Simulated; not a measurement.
## Lattice dynamics of SiC (Moissanite 3C, F-43m)

Wanted: phonon frequencies of SiC (Moissanite 3C, F-43m) and what follows from them.

Main program and level: unnamed code; DFT PBE, scalar-relativistic, plane waves, PAW.

**Measured values to reproduce.**

For SiC, 3C polytype (zincblende) (single crystals from silicon oxide and carbon black reaction at 2800 K, annealed in air), “On melting of silicon carbide under pressure” (2012, arxiv:1210.3244) quotes earlier work: lattice constant a (a of cubic 3C-SiC starting crystals) 4.357 Å [Starting-material characterisation; no method, uncertainty or temperature given].

“Infrared properties of SiC particles” (1999, arxiv:astro-ph/9903031) quotes from earlier work for SiC, 3C (beta, cubic zinc blende) (literature average; scatter up to 0.2): ε∞ (high-frequency dielectric constant) 6.49 [average of published experimental values; polytype label garbled in the row, 3C inferred …].

“Non-Destructive Mechanical Characterization of Sic Fibers by Raman Spectroscopy” (2007, arxiv:cond-mat/0701342) reports for SiC, beta-SiC (3C, zinc blende), by micro-Raman backscattering, 514.5 nm (near-stoichiometric polycrystalline SiC fibers (Hi-S, SA, Sylramic; C/Si below 1.1), cross sections, 300 K): Raman mode (TO at Gamma (degenerate TO1/TO2), approximate peak position) about 796 cm⁻¹ [polymer-derived SiC fibers with excess carbon and stacking disorder; satellite line near …].

“Optical properties of silicon carbide for astrophysical applications I. New laboratory infrared reflectance spectra and optical constants” (2008, arxiv:0803.1210) reports for SiC, 3C (zinc blende), by FTIR reflectance, classical dispersion analysis (high-purity CVD 3C-SiC wafer, 292 K): infrared mode (TO at Gamma) about 797.5 cm⁻¹ [TO position from reflectance band and dispersion fit; imperfect surface polish].

## (1) The structure

It takes space group F-43m (No. 216, cubic). The conventional cell has a = 4.358 Å, b = 4.358 Å, c = 4.358 Å, α = 90.00°, β = 90.00°, γ = 90.00°. Nearest to Si lie 4 C at 1.89 Å. C has 4 Si at 1.89 Å nearest. Farther neighbours are not listed.

As a file:

```cif
data_structure
_symmetry_space_group_name_H-M 'F-43m'
_symmetry_Int_Tables_number 216
_cell_length_a 4.3580
_cell_length_b 4.3580
_cell_length_c 4.3580
_cell_angle_alpha 90.000
_cell_angle_beta 90.000
_cell_angle_gamma 90.000
_cell_volume 82.77
loop_
_atom_site_label
_atom_site_type_symbol
_atom_site_symmetry_multiplicity
_atom_site_Wyckoff_symbol
_atom_site_fract_x
_atom_site_fract_y
_atom_site_fract_z
_atom_site_occupancy
Si1 Si 4 a 0.00000 0.00000 0.00000 1
C1 C 4 d 0.25000 0.25000 0.75000 1
```

## (2) Relaxation

The cell and atoms are relaxed, since residual forces and stress would shift the frequencies.

Contents of input.yaml:

```yaml
crystal:
  lattice:
    - [0.0, 2.179, 2.179]
    - [2.179, 0.0, 2.179]
    - [2.179, 2.179, 0.0]
  atoms:
    - { symbol: Si, position: [0.0, 0.0, 0.0] }
    - { symbol: C, position: [0.25, 0.25, 0.25] }
kpoints:
  mp_grid: { grid: [10, 10, 10] }
hamiltonian:
  xc: pbe
scf:
  occupations: { method: gaussian, width: 0.02 }
output:
  forces: true
  stress: true
  eigenvalues: true
relax:
  adjacent_minimum: "off"
  f_tol: 0.005
  max_steps: 80
  cell: { stress_tol: 0.05 }
```

Command:

```sh
dft run input.yaml --threads 4 --pin off --max-ram 7168MiB --backend cpu --events-out ev --progress --plain --runs-dir out
```

Numbers of over 12 decimals in the logs are rounded to 6 here.

The program printed:

```text
Engine: dft, aarch64-unknown-linux-gnu
Pseudopotentials: kind: paw
Pseudopotential: Si, paw, valence charge 4, recommended cutoff 420 eV (normal), Si.paw
Pseudopotential: C, paw, valence charge 4, recommended cutoff 420 eV (normal), C.paw
Functional definition: PBE
  parameter kappa = 0.804
  parameter beta = 0.066725
  exchange = pbe_x(kappa = kappa, mu = beta*pi^2/3)
  correlation = pbe_c(beta = beta)
Crystal: 2 atoms, lattice volume = 20.692 Å³
Basis set: ecut = 420 eV, 411 PW (Γ), exchange–correlation on 48×48×48 points (8 copies of the dense FFT grid, shifted against one another)
Bands: 8, of which v1, the nominal top of the filled ones, is band 4 counted from 1 (3 counted from 0)
Symmetry: 24 space group operations
Space group: F-43m (ITA 216), of the structure as read, at distance tolerance 2.7e-5 Å
k-points: 47 of 1000 (time reversal used)
Non-local potential: Si, projectors of the file, l = 0: 2, l = 1: 2, l = 2: 2
Non-local potential: C, projectors of the file, l = 0: 2, l = 1: 2, l = 2: 1
PAW form: soft (Blöchl's): semilocal exchange-correlation on the pseudo side does not see the compensation charge
PAW one-centre angular grid: Si, 110 points (default); XC on 64 Gauss nodes
PAW one-centre angular grid: C, 110 points (default); XC on 64 Gauss nodes
Initial density: superposition of atomic densities (neutral atoms: chi_scale 0, normalization atom), corrected by the library's trained network
Initial wavefunctions: pseudopotential atomic-orbital guess
Functional: x = pbe(κ = 0.804, μ = 0.219515), c = pbe(β = 0.066725)
SCF iter   1: F=—  HF=-887.156967 eV  |F-HF|=—  |Δ(HF+E_count)|=         —  Δρ=2.26e-3  dr2=1.09e-3  ethr=1.77e-3  ⟨swp⟩=6.1  Hψ=3156  notcnv=0
preconditioner: auto → none  [insulator: Δε(μ)=1.336 eV  Ē_g=14.040 eV  σ=0.020 eV  W_gap=1.00  n_scr=0 (ndim 8)  ℏωp=23.1 eV  f_vac=0.000  D(μ)=0.00/eV (n_scr^D=0)  ε∞_Penn≈3.7]
SCF iter   2: F=—  HF=-887.156951 eV  |F-HF|=—  |Δ(HF+E_count)|=   1.66e-5  Δρ=8.43e-4  dr2=9.22e-5  ethr=1.36e-5  ⟨swp⟩=2.5  Hψ=1069  notcnv=0
SCF iter   3: F=—  HF=-887.156961 eV  |F-HF|=—  |Δ(HF+E_count)|=   1.02e-5  Δρ=3.59e-4  dr2=6.51e-6  ethr=1.15e-6  ⟨swp⟩=2.6  Hψ=558  notcnv=0
SCF iter   4: F=—  HF=-887.156988 eV  |F-HF|=—  |Δ(HF+E_count)|=   2.65e-5  Δρ=4.17e-5  dr2=3.09e-7  ethr=8.13e-8  ⟨swp⟩=2.1  Hψ=550  notcnv=0
iter 5 did not close the SCF: its close was put off for the readings that it lacked (scf_convergence_deferred on its scf_iter line)
SCF iter   5: F=-887.156988 eV  HF=-887.156988 eV  |F-HF|=1.86e-9  |Δ(HF+E_count)|=   1.57e-7  Δρ=2.96e-6  dr2=7.53e-10  ethr=3.86e-9  ⟨swp⟩=2.2  Hψ=551  notcnv=0
SCF iter   6: F=-887.156988 eV  HF=-887.156988 eV  |F-HF|=3.18e-11  |Δ(HF+E_count)|=   1.88e-9  Δρ=3.25e-7  dr2=9.69e-12  ethr=9.41e-12  ⟨swp⟩=1.5  Hψ=1125  notcnv=0
SCF 1 converged in 6 iterations: F = -887.156988 eV  dr2 = 9.69e-12
  greatest PAW one-centre occupation: 0.645 electrons in one spin orbital (limit 2), on the C atom at site 1 (counted from 0), in its partial waves of l = 0
relax step   1: F+E_penalty+E_count = -887.15698783 eV  Δ(F+E_penalty+E_count) = +0.000e0 eV  max|allowed force component| = 3.701e-16 eV/Å  Δτ_max = 0.0000 Å  P = +3.270 GPa  Ω = 20.692 Å³  (6 SCF iters, dr2 threshold 1.00e-7 eV, accepted)
Crystal: 2 atoms, lattice volume = 20.854 Å³
Initial density: handed on by an earlier stage of this run
Initial wavefunctions: those handed on with the density
iter 1 solved again at ethr=1.25e-5 eV; its pass at ethr=3.10e-3 eV (dr2=9.99e-4 eV) is discarded
SCF iter   1: F=—  HF=-887.159408 eV  |F-HF|=—  |Δ(HF+E_count)|=         —  Δρ=1.95e-3  dr2=9.82e-4  ethr=1.25e-5  ⟨swp⟩=1.0  Hψ=3121  notcnv=0
preconditioner: auto → none  [insulator: Δε(μ)=1.343 eV  Ē_g=13.967 eV  σ=0.020 eV  W_gap=1.00  n_scr=0 (ndim 8)  ℏωp=23.0 eV  f_vac=0.000  D(μ)=0.00/eV (n_scr^D=0)  ε∞_Penn≈3.7]
SCF iter   2: F=—  HF=-887.159120 eV  |F-HF|=—  |Δ(HF+E_count)|=   2.89e-4  Δρ=4.98e-4  dr2=4.37e-5  ethr=1.23e-5  ⟨swp⟩=2.4  Hψ=721  notcnv=0
SCF iter   3: F=—  HF=-887.159111 eV  |F-HF|=—  |Δ(HF+E_count)|=   9.03e-6  Δρ=1.48e-4  dr2=4.10e-6  ethr=5.47e-7  ⟨swp⟩=2.5  Hψ=538  notcnv=0
SCF iter   4: F=-887.159110 eV  HF=-887.159110 eV  |F-HF|=3.33e-8  |Δ(HF+E_count)|=   2.41e-7  Δρ=1.86e-5  dr2=4.74e-8  ethr=2.50e-9  ⟨swp⟩=3.0  Hψ=1475  notcnv=0
SCF 2 converged in 4 iterations: F = -887.159110 eV  dr2 = 4.74e-8
  greatest PAW one-centre occupation: 0.644 electrons in one spin orbital (limit 2), on the C atom at site 1 (counted from 0), in its partial waves of l = 0
relax step   2: F+E_penalty+E_count = -887.15911039 eV  Δ(F+E_penalty+E_count) = -2.123e-3 eV  max|allowed force component| = 1.018e-16 eV/Å  Δτ_max = 0.0000 Å  P = +1.516 GPa  Ω = 20.854 Å³  energy of the carried Pulay correction = -2.895e-4 eV  (4 SCF iters, dr2 threshold 2.00e-7 eV, accepted)
Crystal: 2 atoms, lattice volume = 20.996 Å³
iter 1 solved again at ethr=9.46e-6 eV; its pass at ethr=3.10e-3 eV (dr2=7.57e-4 eV) is discarded
SCF iter   1: F=—  HF=-887.159767 eV  |F-HF|=—  |Δ(HF+E_count)|=         —  Δρ=1.69e-3  dr2=7.44e-4  ethr=9.46e-6  ⟨swp⟩=1.0  Hψ=3119  notcnv=0
preconditioner: auto → none  [insulator: Δε(μ)=1.352 eV  Ē_g=13.906 eV  σ=0.020 eV  W_gap=1.00  n_scr=0 (ndim 8)  ℏωp=22.9 eV  f_vac=0.000  D(μ)=0.00/eV (n_scr^D=0)  ε∞_Penn≈3.7]
SCF iter   2: F=—  HF=-887.159551 eV  |F-HF|=—  |Δ(HF+E_count)|=   2.17e-4  Δρ=4.41e-4  dr2=3.46e-5  ethr=9.30e-6  ⟨swp⟩=2.4  Hψ=712  notcnv=0
SCF iter   3: F=—  HF=-887.159540 eV  |F-HF|=—  |Δ(HF+E_count)|=   1.11e-5  Δρ=1.33e-4  dr2=3.31e-6  ethr=4.32e-7  ⟨swp⟩=2.5  Hψ=540  notcnv=0
SCF iter   4: F=-887.159540 eV  HF=-887.159540 eV  |F-HF|=3.02e-8  |Δ(HF+E_count)|=   7.35e-8  Δρ=1.71e-5  dr2=4.00e-8  ethr=2.50e-9  ⟨swp⟩=3.0  Hψ=1466  notcnv=0
SCF 3 converged in 4 iterations: F = -887.159540 eV  dr2 = 4.00e-8
  greatest PAW one-centre occupation: 0.643 electrons in one spin orbital (limit 2), on the C atom at site 1 (counted from 0), in its partial waves of l = 0
relax step   3: F+E_penalty+E_count = -887.15953963 eV  Δ(F+E_penalty+E_count) = -4.292e-4 eV  max|allowed force component| = 1.295e-16 eV/Å  Δτ_max = 0.0000 Å  P = +0.030 GPa  Ω = 20.996 Å³  energy of the carried Pulay correction = -5.414e-4 eV  (4 SCF iters, dr2 threshold 2.00e-7 eV, accepted)
[...]
relax step   4: F+E_penalty+E_count = -887.16014332 eV  Δ(F+E_penalty+E_count) = -6.037e-4 eV  max|allowed force component| = 1.342e-16 eV/Å  Δτ_max = 0.0000 Å  P = +0.077 GPa  Ω = 20.996 Å³  stress off target by 7.69e-2 GPa  SCF on the basis re-selected at this cell (its energy is not comparable with the rows above)  (5 SCF iters)
[...]
relax step   5: F+E_penalty+E_count = -887.16013202 eV  Δ(F+E_penalty+E_count) = +1.130e-5 eV  max|allowed force component| = 1.503e-16 eV/Å  Δτ_max = 0.0000 Å  P = +0.002 GPa  Ω = 21.003 Å³  energy of the carried Pulay correction = -1.310e-5 eV  (3 SCF iters, dr2 threshold 1.48e-8 eV, accepted)
iter 1 solved again at ethr=1.10e-7 eV; its pass at ethr=3.10e-3 eV (dr2=8.81e-6 eV) is discarded
SCF iter   1: F=—  HF=-887.160150 eV  |F-HF|=—  |Δ(HF+E_count)|=         —  Δρ=6.89e-6  dr2=8.31e-9  ethr=1.10e-7  ⟨swp⟩=3.0  Hψ=4194  notcnv=0
preconditioner: auto → none  [insulator: Δε(μ)=1.373 eV  Ē_g=13.910 eV  σ=0.020 eV  W_gap=1.00  n_scr=0 (ndim 8)  ℏωp=22.9 eV  f_vac=0.000  D(μ)=0.00/eV (n_scr^D=0)  ε∞_Penn≈3.7]
SCF iter   2: F=—  HF=-887.160152 eV  |F-HF|=—  |Δ(HF+E_count)|=   1.84e-6  Δρ=3.74e-6  dr2=2.05e-9  ethr=1.04e-10  ⟨swp⟩=2.1  Hψ=548  notcnv=0
SCF iter   3: F=—  HF=-887.160152 eV  |F-HF|=—  |Δ(HF+E_count)|=  3.88e-10  Δρ=1.68e-6  dr2=6.69e-10  ethr=2.56e-11  ⟨swp⟩=2.1  Hψ=526  notcnv=0
SCF iter   4: F=—  HF=-887.160152 eV  |F-HF|=—  |Δ(HF+E_count)|=  2.01e-10  Δρ=3.79e-7  dr2=2.48e-11  ethr=8.37e-12  ⟨swp⟩=2.3  Hψ=548  notcnv=0
SCF iter   5: F=-887.160152 eV  HF=-887.160152 eV  |F-HF|=4.55e-13  |Δ(HF+E_count)|=  3.75e-12  Δρ=9.58e-8  dr2=1.46e-12  ethr=1.00e-12  ⟨swp⟩=5.0  Hψ=1315  notcnv=0
SCF 6 converged in 5 iterations: F = -887.160152 eV  dr2 = 1.46e-12
relax step   6: F+E_penalty+E_count = -887.16015199 eV  Δ(F+E_penalty+E_count) = -1.997e-5 eV  max|allowed force component| = 1.573e-16 eV/Å  Δτ_max = 0.0000 Å  P = +0.002 GPa  Ω = 21.003 Å³  stress off target by 2.22e-3 GPa  SCF on the basis re-selected at this cell (its energy is not comparable with the rows above)  (5 SCF iters)
basis re-selected at this cell: Δ(F+E_penalty+E_count) = -1.997e-5 eV, ΔP = +0.001 GPa vs the last step (what re-selecting the basis moved, of the pressure what is left beyond the Pulay correction that the steps carried, after the strain that the cell walked since its last selection, with what the two solves' SCF thresholds leave and, on support functions, any second-order correction that the steps lacked; it is no m [...]
SCF converged after 5 iterations
Free energy (F): -887.160152 eV
Harris-Foulkes:  -887.160152 eV  (|F-HF|=4.55e-13)
Internal energy: -887.160152 eV  (E = F + TS)
E sigma→0 (E₀):  -887.160152 eV
Fermi energy:    9.979268 eV
--- Per-component energies (eV) ---
  E_band       = 27.508510
  E_kinetic    = 134.918064
  E_local      = -105.318074  (includes V_loc(G=0)·N_el)
  E_nonlocal   = 51.664427
  E_hartree    = 32.204351
  E_xc         = -105.236965
  E_vxc        = -109.023164  (∫ρ·V_xc dr)
  E_paw        = -612.021474  (= ΣΔE_a)
  E_vpaw       = -9.141454  (= ΣTr[D̂ρ^β])
  E_aug_tail   = 0.000011  (compensation charges beyond the density's cutoff)
  E_ewald      = -283.370492
  E_smearing   = -0.000000  (= −TS)
  E_closure    = 0.000000  (closes the sum)
  Σ components = -887.160152   (vs F -887.160152, Δ=0.00e0)
--- Forces (eV/Å), atoms counted from 1 ---
  atom   1  Si     0.00000000    -0.00000000    -0.00000000
  atom   2  C     -0.00000000     0.00000000     0.00000000
  max |Σ_I F_I| component: 7.40e-17 eV/Å
--- Stress (GPa, compression-positive) ---
        0.002223       0.000000       0.000000
        0.000000       0.002223       0.000000
        0.000000       0.000000       0.002223
  P = ⅓ Tr σ = 0.0022 GPa (0.022 kbar)
--- Band table (eV; the first three rows and the last of 47) ---
  k-point 0: bands = ["-5.9943", "9.2929", "9.2929", "9.2929", "15.3326", "16.4996", "16.4996", "16.4996"]
  k-point 1: bands = ["-5.8012", "8.2859", "9.1596", "9.1596", "15.6208", "16.7402", "16.7402", "16.7496"]
  k-point 2: bands = ["-5.2308", "6.1803", "8.8537", "8.8537", "15.3575", "17.1016", "17.1016", "17.9282"]
  k-point 46: bands = ["-0.8456", "2.1836", "4.5597", "4.7767", "13.9577", "17.2491", "19.1945", "20.3620"]
--- Relaxed structure (4 steps of the walk, 4 accepted, 2 SCFs on fresh bases) ---
  F+E_penalty+E_count = -887.16015199 eV   max|allowed force component| = 1.573e-16 eV/Å   (the final SCF, on the basis selected at the relaxed cell)
  cell:  # Å, volume = 21.0031 Å³
    - [0, 2.189868, 2.189868]
    - [2.189868, 0, 2.189868]
    - [2.189868, 2.189868, 0]
  atoms:
    - { symbol: Si, position: [0, 0, 0] }
    - { symbol: C, position: [0.25, 0.25, 0.25] }
```

Wall time 3.6 s (4 threads of Arm Neoverse N1, shared host); peak memory 0.29 GiB; 12 s of CPU time.

Step by step:

| step | energy less that of the first step (eV) | largest force component (eV/Å) | pressure (GPa) | volume (Å³) |
| --- | --- | --- | --- | --- |
| 1 | 0.0000 | 0.0000 | 3.27 | 20.69 |
| 2 | -0.0021 | 0.0000 | 1.52 | 20.85 |
| 3 | -0.0026 | 0.0000 | 0.03 | 21.00 |
| 4* | -0.0032 | 0.0000 | 0.08 | 21.00 |
| 5 | -0.0031 | 0.0000 | 0.00 | 21.00 |
| 6* | -0.0032 | 0.0000 | 0.00 | 21.00 |

Relaxation steps marked * repeat the geometry before them on a plane-wave basis chosen anew for their cell, so energy and pressure can jump there.

Forces are held to the 24 operations that the run works with; a distortion that breaks them can't arise in this run.

| conventional cell, symmetrised | before | after | change |
| --- | --- | --- | --- |
| a (Å) | 4.358 | 4.380 | +0.5 % |
| b (Å) | 4.358 | 4.380 | +0.5 % |
| c (Å) | 4.358 | 4.380 | +0.5 % |
| volume (Å³/atom) | 10.35 | 10.50 | +1.5 % |

The relaxed structure:

```xyz
2
Lattice="0.0000 2.1899 2.1899 2.1899 0.0000 2.1899 2.1899 2.1899 0.0000" Properties=species:S:1:pos:R:3 pbc="T T T"
Si    0.0000    0.0000    0.0000
C     1.0949    1.0949    1.0949
```

Numbers from this step:

- pressure: 0.002223 GPa
- gap on the k-mesh: 1.373 eV
- volume per atom: 10.50 Å³
- direct gap on mesh: 4.530 eV

In this step the volume went from 10.35 to 10.50 Å³/atom.

## (3) Tight relaxation

Phonons need a cell at rest on their own settings, so the relaxation is repeated with tight tolerances on forces and stress, using the mesh and the filling of the phonon run that follows.

input.yaml, the sections that differ from step 2:

```yaml
crystal:
  lattice:
    - [0.0, 2.18986759, 2.18986759]
    - [2.18986759, 0.0, 2.18986759]
    - [2.18986759, 2.18986759, 0.0]
  atoms:
    - { symbol: Si, position: [0.0, 0.0, 0.0] }
    - { symbol: C, position: [0.25, 0.25, 0.25] }
scf:
  occupations: { method: fixed }
relax:
  adjacent_minimum: "off"
  f_tol: 0.001
  max_steps: 60
  cell: { stress_tol: 0.01 }
# kpoints, hamiltonian, output: as in step 2
```

The program printed:

```text
[...]
Crystal: 2 atoms, lattice volume = 21.003 Å³
Basis set: ecut = 420 eV, 411 PW (Γ), exchange–correlation on 48×48×48 points (8 copies of the dense FFT grid, shifted against one another)
Bands: 8, of which v1, the nominal top of the filled ones, is band 4 counted from 1 (3 counted from 0)
Symmetry: 24 space group operations
[...]
k-points: 47 of 1000 (time reversal used)
[...]
P = ⅓ Tr σ = 0.0022 GPa (0.022 kbar)
--- Band table (eV; the first three rows and the last of 47) ---
[...]
--- Relaxed structure (1 steps of the walk, 1 accepted, 1 SCFs on fresh bases) ---
[...]
cell:  # Å, volume = 21.0031 Å³
    - [0.0, 2.18986759, 2.18986759]
    - [2.18986759, 0.0, 2.18986759]
    - [2.18986759, 2.18986759, 0.0]
  atoms:
    - { symbol: Si, position: [0.0, 0.0, 0.0] }
    - { symbol: C, position: [0.25, 0.25, 0.25] }
[key lines of the parts left out:]
SCF converged after 5 iterations
Free energy (F): -887.160152 eV
Fermi energy:    9.292851 eV
```

Run time: 1.9 s. Hardware: 4 threads; peak memory 0.28 GiB.

Little changed from the start: no atom moved by 0.005 Å and no cell edge by 0.1 %.

This step gave:

- pressure: 0.002228 GPa

The forces vanish by symmetry and the pressure is 0.002 GPa, within the tolerances set. The cell now holds 10.50 Å³/atom.

(Part 1 of 2 ends here.)

[Logs are printed without paths, hosts, clocks, repeated set-up lines and the standing remarks that a program may print on its own settings, such as how far it seeks lower states.]

[Hosts, paths, dates, database ids (printed as entryN), source tags and the programs' standing remarks are cut or masked in the printed files.]
